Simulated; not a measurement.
# HfS2 (layers cut from the bulk crystal): band gap by G0W0 on PBE

Wanted: the fundamental gap of HfS2 (layers cut from the bulk crystal) with a many-body correction, and what it costs.

Program: an electronic-structure code. Level of theory: PBE, then G0W0 on it, plane waves, PAW. Results are calculated unless marked as measured.

This is a report of a sequence of runs, with most program output left out.

### Step 1. Set-up

The cell holds 9 atoms: 6 S and 3 Hf. Cell: a = 3.640 Å, b = 3.640 Å, c = 57.100 Å, α = 90.0°, β = 90.0°, γ = 120.0°. It derives from HfS2. Regions: layer 1, 3 atoms (2 S and 1 Hf); layer 2, 3 atoms (2 S and 1 Hf); layer 3, 3 atoms (2 S and 1 Hf). Vacuum lies along c.

The start is a generated structure, not a measured one. At the settings of the band run the largest force is still 0.09 eV/Å. Spin-orbit coupling is left out unless a step names it. The Coulomb interaction is cut off across the vacuum.

### Step 2. Relaxation

Gaps follow bond lengths, so the structure is brought to rest first.

This step: DFT, PBE-D3(BJ), plane waves, PAW; PAW set soft_1.

Input file input.yaml:

```yaml
crystal:
  lattice:
    - [3.63966418, 0.0, 0.0]
    - [-1.81983209, 3.1520416411, 0.0]
    - [0.0, 0.0, 57.1]
  atoms:
    - { symbol: S, position: [0.33333333, 0.66666666, 0.368914785] }
    - { symbol: Hf, position: [0.0, 0.0, 0.3939481202] }
    - { symbol: S, position: [0.66666667, 0.33333334, 0.4189814475] }
    - { symbol: S, position: [0.33333333, 0.66666666, 0.4749666727] }
    - { symbol: Hf, position: [0.0, 0.0, 0.5] }
    - { symbol: S, position: [0.66666667, 0.33333334, 0.5250333273] }
    - { symbol: S, position: [0.33333333, 0.66666666, 0.5810185525] }
    - { symbol: Hf, position: [0.0, 0.0, 0.6060518798] }
    - { symbol: S, position: [0.66666667, 0.33333334, 0.631085215] }
  periodic: [true, true, false]
kpoints:
  mp_grid: { grid: [6, 6, 1] }
hamiltonian:
  xc: pbe
  dispersion: d3bj
  pseudopotentials: { kind: paw, paw: { folder: soft_1 } }
scf:
  occupations: { method: fermi_dirac, width: 0.02 }
relax:
  f_tol: 0.01
  max_steps: 100
  cell: {}
```

The run is started by

```
dft run input.yaml --threads 4 --pin off --max-ram 17510MiB --backend cpu --events-out ev --progress --plain --runs-dir out
```

Run time: 22 s. Hardware: 4 threads of Arm Neoverse V2, shared host; peak memory 1.3 GiB.

The steps of the relaxation:

| step | energy less that of the first step (eV) | largest force component (eV/Å) | volume (Å³) |
| --- | --- | --- | --- |
| 1 | 0.0000 | 0.2326 | 655.07 |
| 2 | -0.0055 | 0.3846 | 637.02 |
| 3 | -0.0544 | 0.0482 | 646.49 |
| 4 | -0.0548 | 0.0068 | 646.11 |
| 5* | -0.0543 | 0.0067 | 646.11 |

Relaxation steps marked * repeat the geometry before them on a plane-wave basis chosen anew for their cell, so energy and pressure can jump there.

The run keeps the 12 symmetry operations that it works with, so distortions that break them were not tested.

| cell as run | before | after | change |
| --- | --- | --- | --- |
| a (Å) | 3.640 | 3.615 | -0.7 % |
| b (Å) | 3.640 | 3.615 | -0.7 % |

The atoms that moved most (Å, along periodic axes as changes of fractional coordinates times the final cell, across vacuum about the mean position):

| atom | dx | dy | dz | length |
| --- | --- | --- | --- | --- |
| S7 | 0.000 | 0.000 | -0.309 | 0.309 |
| S3 | 0.000 | 0.000 | 0.309 | 0.309 |
| Hf2 | 0.000 | 0.000 | 0.285 | 0.285 |
| Hf8 | 0.000 | 0.000 | -0.285 | 0.285 |
| S1 | 0.000 | 0.000 | 0.259 | 0.259 |
| S9 | 0.000 | 0.000 | -0.259 | 0.259 |
| S4 | 0.000 | 0.000 | -0.023 | 0.023 |
| S6 | 0.000 | 0.000 | 0.023 | 0.023 |

### Step 3. Bands along the symmetry lines

Levels along a band path, at the cheap level, show where the edges lie and whether the meshes to come will hold them.

This step: DFT, PBE, plane waves, PAW; PAW set soft_1.

The cell differs from the one that the last finished run ended in (c 57.100 → 52.100 Å).

Input file input.yaml:

```yaml
crystal:
  lattice:
    - [3.6146916318, 0.0, 0.0]
    - [-1.8073458159, 3.13041478, 0.0]
    - [0.0, 0.0, 52.1]
  atoms:
    - { symbol: S, position: [0.3333333333, 0.6666666667, 0.3613038786] }
    - { symbol: Hf, position: [0.0, 0.0, 0.3892442734] }
    - { symbol: S, position: [0.6666666667, 0.3333333333, 0.4171351214] }
    - { symbol: S, position: [0.3333333333, 0.6666666667, 0.4721230365] }
    - { symbol: Hf, position: [0.0, 0.0, 0.5] }
    - { symbol: S, position: [0.6666666667, 0.3333333333, 0.5278769635] }
    - { symbol: S, position: [0.3333333333, 0.6666666667, 0.5828648786] }
    - { symbol: Hf, position: [0.0, 0.0, 0.6107557266] }
    - { symbol: S, position: [0.6666666667, 0.3333333333, 0.6386961214] }
  periodic: [true, true, false]
kpoints:
  mp_grid: { grid: [6, 6, 1] }
  band_path:
    path:
      - [0, 0, 0]
      - [0.5, 0, 0]
      - [0.3333333333333, 0.3333333333333, 0]
      - [0, 0, 0]
    npoints: 10
hamiltonian:
  xc: pbe
  pseudopotentials: { kind: paw, paw: { folder: soft_1 } }
scf:
  occupations: { method: fermi_dirac, width: 0.02 }
  n_extra_bands: 7
output:
  eigenvalues: true
  forces: true
  stress: true
  write_density: true
  write_potential: true
  elf: true
  volumetric_format: npy
```

The job ended after 13 s (4 threads; peak memory 1.4 GiB; 51 s of CPU time).

Numbers from this step:

```yaml
filled_bands: 57
gap: 1.103 eV
valence_top_at: Γ
conduction_bottom_at: M
least_direct_gap: 1.913 eV
cell_height: 52.10 Å
thickness_between_outer_atoms: 14.45 Å
ionisation_potential_top_face: 6.312 eV
electron_affinity_top_face: 5.209 eV
```

The gap is indirect, with the least direct gap 0.81 eV higher.

Electronic bands along the path, in eV, zero at the top of the highest nominally filled band:

| point | band 54 | band 55 | band 56 | band 57 | band 58 | band 59 | band 60 | band 61 |
| --- | --- | --- | --- | --- | --- | --- | --- | --- |
| Γ | -0.05 | -0.05 | 0.00 | 0.00 | 1.99 | 1.99 | 2.02 | 2.02 |
| halfway | -0.87 | -0.85 | -0.61 | -0.34 | 1.57 | 1.59 | 1.62 | 3.27 |
| M | -1.23 | -1.10 | -1.00 | -0.93 | 1.10 | 1.17 | 1.21 | 4.12 |
| halfway | -1.82 | -1.60 | -1.42 | -1.22 | 1.91 | 2.03 | 2.12 | 3.85 |
| K | -1.87 | -1.80 | -1.80 | -1.65 | 2.69 | 2.78 | 2.85 | 3.41 |
| halfway | -1.62 | -0.75 | -0.64 | -0.57 | 2.24 | 2.33 | 2.41 | 2.51 |
| Γ | -0.05 | -0.05 | 0.00 | 0.00 | 1.99 | 1.99 | 2.02 | 2.02 |

Electrostatic potential energy in the ca plane at fractional y = 0.000, with atoms of Hf within 0.2 Å of it. With pseudopotentials it is smooth inside the atoms' cores, unlike the true potential.

Ten even steps from '0' (-39 eV) to '9' (0 eV), each cell a mean:
```
99999999999999999999861010168999999974001027
99999999999999999999874101478999999986310257
99999999999999999999887656788999999988765678
99999999999999999998888888888899999888888888
99999999999999999998888888888899999888888888
99999999999999999998888777888899999888877788
99999999999999999999886434688999999987533478
99999999999999999999862000368999999985100047
99999999999999999999850130058999999974023026
```
Columns run along c (16.0 Å, from fractional 0.22 to 0.53 of the cell; values clipped at the 3rd and 97th percentile), rows up along a (3.6 Å). Atoms in or near the plane, at fractional coordinates: Hf at (0.39, 0.00), Hf at (0.50, 0.00).

ELF in the ca plane at fractional y = 0.000, with atoms of Hf within 0.2 Å of it. It is the smooth field of the valence electrons, not physical close to the nuclei.

Values, 5 rows by 16 columns, each cell a mean:
```
0.00 0.00 0.00 0.00 0.00 0.01 0.07 0.16 0.63 0.51 0.15 0.03 0.10 0.22 0.74 0.33
0.00 0.00 0.00 0.00 0.00 0.06 0.42 0.64 0.26 0.32 0.64 0.17 0.44 0.55 0.20 0.45
0.00 0.00 0.00 0.00 0.00 0.12 0.59 0.77 0.39 0.50 0.76 0.24 0.57 0.73 0.28 0.65
0.00 0.00 0.00 0.00 0.00 0.04 0.31 0.51 0.29 0.30 0.52 0.13 0.35 0.43 0.29 0.36
0.00 0.00 0.00 0.00 0.00 0.00 0.04 0.11 0.71 0.59 0.09 0.02 0.06 0.22 0.81 0.37
```
Columns run along c (16.0 Å, from fractional 0.22 to 0.53 of the cell), rows up along a (3.6 Å). Atoms in or near the plane, at fractional coordinates: Hf at (0.39, 0.00), Hf at (0.50, 0.00).

### Step 4. The quasiparticle correction

G0W0 replaces the xc potential by the self-energy, built once from these orbitals. Only a window of levels is corrected, while the sums run over the empty bands that the input names. This step takes PAW set soft_1 files.

This step: G0W0 on PBE, plane waves, PAW; PAW set soft_1.

input.yaml, the sections that differ from step 3:

```yaml
kpoints:
  mp_grid: { grid: [6, 6, 1] }
scf:
  occupations: { method: fixed }
  convergence: { dr2_threshold: 1.0e-10 }
gw:
  n_empty_bands: 473
  ecut_chi: 50.0
  qp_bands: [v3, c3]
  qp_kpoints: band_edges
  screening: { model: contour_deformation }
# crystal, hamiltonian: as in step 3
# output: removed
```

Wall time 6 min (4 threads); peak memory 4.7 GiB; 23 min of CPU time.

Numbers from this step:

| Item | Value |
| --- | --- |
| bands summed | 530 |
| plane waves in the screening matrix | 469 |
| q-points in the mesh | 36 |
| G0W0 gap on the mesh | 1.922 eV |
| k of the valence top | 0, 0, 0 |
| k of the conduction bottom | 0, -0.5, 0 |
| starting gap on the mesh | 1.103 eV |
| Z at the valence top | 0.7447 |
| Z at the conduction bottom | 0.7541 |
| least direct G0W0 gap on the computed points | 2.834 eV |

The gap on the mesh goes from 1.10 eV to 1.92 eV, a correction of +0.82 eV. Between the two edge states, bare exchange in place of the xc potential would open the gap by 6.54 eV, and correlation takes back 5.72 eV.

Limits: finite bands, cutoff and mesh; coarse mesh for a sheet; no spin-orbit coupling. v1 is the top filled band, c1 the lowest empty one. Levels before and after the correction, in eV, zero at the valence-band top of each column:

|  | conduction bottom | valence top |
| --- | --- | --- |
| Kohn-Sham | 1.10 | 0.00 |
| G0W0 | 1.92 | 0.00 |

|  | level | occupation | energy (eV) |
| --- | --- | --- | --- |
| Kohn-Sham | Γ v3 | 2 | -0.048 |
| Kohn-Sham | Γ v2-v1 | 2 | 0.000 |
| Kohn-Sham | Γ c1-c2 | 0 | 1.990 |
| Kohn-Sham | Γ c3 | 0 | 2.018 |
| Kohn-Sham | (0 -0.5 0) v3 | 2 | -1.098 |
| Kohn-Sham | (0 -0.5 0) v2 | 2 | -1.000 |
| Kohn-Sham | (0 -0.5 0) v1 | 2 | -0.933 |
| Kohn-Sham | (0 -0.5 0) c1 | 0 | 1.103 |
| Kohn-Sham | (0 -0.5 0) c2 | 0 | 1.173 |
| Kohn-Sham | (0 -0.5 0) c3 | 0 | 1.205 |
| G0W0 | Γ v3 | 2 | -0.068 |
| G0W0 | Γ v2-v1 | 2 | 0.000 |
| G0W0 | Γ c1-c2 | 0 | 2.956 |
| G0W0 | Γ c3 | 0 | 3.008 |
| G0W0 | (0 -0.5 0) v3 | 2 | -1.241 |
| G0W0 | (0 -0.5 0) v2 | 2 | -1.116 |
| G0W0 | (0 -0.5 0) v1 | 2 | -1.020 |
| G0W0 | (0 -0.5 0) c1 | 0 | 1.922 |
| G0W0 | (0 -0.5 0) c2 | 0 | 2.025 |
| G0W0 | (0 -0.5 0) c3 | 0 | 2.046 |

The parts of the quasiparticle energy at the two band edges (eV; QP = start + Σx + Σc − Vxc):

| run | edge | start | Σx | Σc | Vxc | Z | QP |
| --- | --- | --- | --- | --- | --- | --- | --- |
| G0W0 | valence top | -6.31 | -18.67 | 2.06 | -16.41 | 0.74 | -6.51 |
| G0W0 | conduction bottom | -5.21 | -10.21 | -3.66 | -14.49 | 0.75 | -4.59 |

### Step 5. Spin-orbit coupling

Spin-orbit coupling can split or shift the edges; a non-collinear run measures by how much.

This step: DFT, PBE with spin-orbit coupling, plane waves, PAW; PAW set soft_1.

Changes to input.yaml since step 4:

```diff
@@ -18,13 +18,25 @@
   mp_grid: { grid: [6, 6, 1] }
+  band_path:
+    path:
+      - [0.0, 0.0, 0.0]
+      - [0.5, 0.0, 0.0]
+      - [0.3333333333, 0.3333333333, 0.0]
+      - [0.3, 0.0, 0.0]
+    npoints: 1
 hamiltonian:
   xc: pbe
-  pseudopotentials: { kind: paw, paw: { folder: soft_1 } }
+  pseudopotentials: { kind: paw_fr, paw: { folder: soft_1 } }
 scf:
-  occupations: { method: fixed }
-  convergence: { dr2_threshold: 1.0e-10 }
-gw:
-  n_empty_bands: 473
-  ecut_chi: 50.0
-  qp_bands: [v3, c3]
-  qp_kpoints: band_edges
-  screening: { model: contour_deformation }
+  occupations: { method: fermi_dirac, width: 0.02 }
+  n_extra_bands: 14
+magnetization:
+  noncollinear: true
+  spin_orbit: true
+output:
+  eigenvalues: true
+  forces: true
+  stress: true
+  write_density: true
+  write_potential: true
+  elf: true
+  volumetric_format: npy
```

Run time: 89 s. Hardware: 4 threads; peak memory 4 GiB; 5.8 min of CPU time.

Numbers from this step:

```
gap                             : 1.040 eV
valence top at                  : Γ
conduction bottom at            : M
least direct gap                : 1.907 eV
cell height                     : 52.10 Å
thickness between outer atoms   : 14.45 Å
ionisation potential (top face) : 6.243 eV
electron affinity (top face)    : 5.203 eV
```

The gap stands −0.06 eV against PBE.

With spin-orbit coupling the PBE gap goes from 1.103 eV to 1.040 eV, a change of −0.063 eV, read at the same corners and edge points and on the mesh. Added to the G0W0 gap, 1.922 eV, it gives 1.859 eV.

### Step 6. Outcome

```
PBE gap                    : 1.10 eV, indirect
G0W0 gap on the mesh       : 1.92 eV, from k = Γ to k = (0.000, -0.500, 0.000)
with the spin-orbit change : 1.86 eV
GW settings                : 6×6×1 mesh, 473 empty bands, screening to 50 eV, PAW set soft_1 files
known limits               : not at the basis limit; coarse mesh for a sheet
```

**Reading.** G0W0 changes the gap by +0.82 eV, from 1.10 eV to 1.92 eV on the mesh: the valence edge shifts by −0.20 eV and the conduction edge by +0.62 eV on the run's own scale; in a sheet such absolute shifts are far from their band limit. Z is 0.74 and 0.75 at the edges, as usual for well-defined quasiparticles. The GW step took 6 min, about 27 times the 13 s of the PBE step. The run is at finite bands, cutoff and mesh; with a second rung (255 bands and 28 eV gave 1.91 eV, 530 bands and 50 eV 1.92 eV), a line in one over the bands estimates the limit at 1.93 eV on this mesh. The mesh in the plane is coarse for a sheet; gap and any exciton binding can still move on denser ones.

[Paths, hosts, dates, memory and timing lines, banners, echoed tables and standing remarks are left out of the program output.]

[Logs are printed without paths, hosts, clocks, repeated set-up lines and the standing remarks that a program may print on its own settings, such as how far it seeks lower states.]

[Runs of the session that timed out or met a known fault of the program may be left out.]

[Cells called generated may have been cut or substituted from an entry of the Crystallography Open Database or the Materials Project.]

[Hosts, paths, dates, database ids (printed as entryN), source tags and the programs' standing remarks are cut or masked in the printed files.]
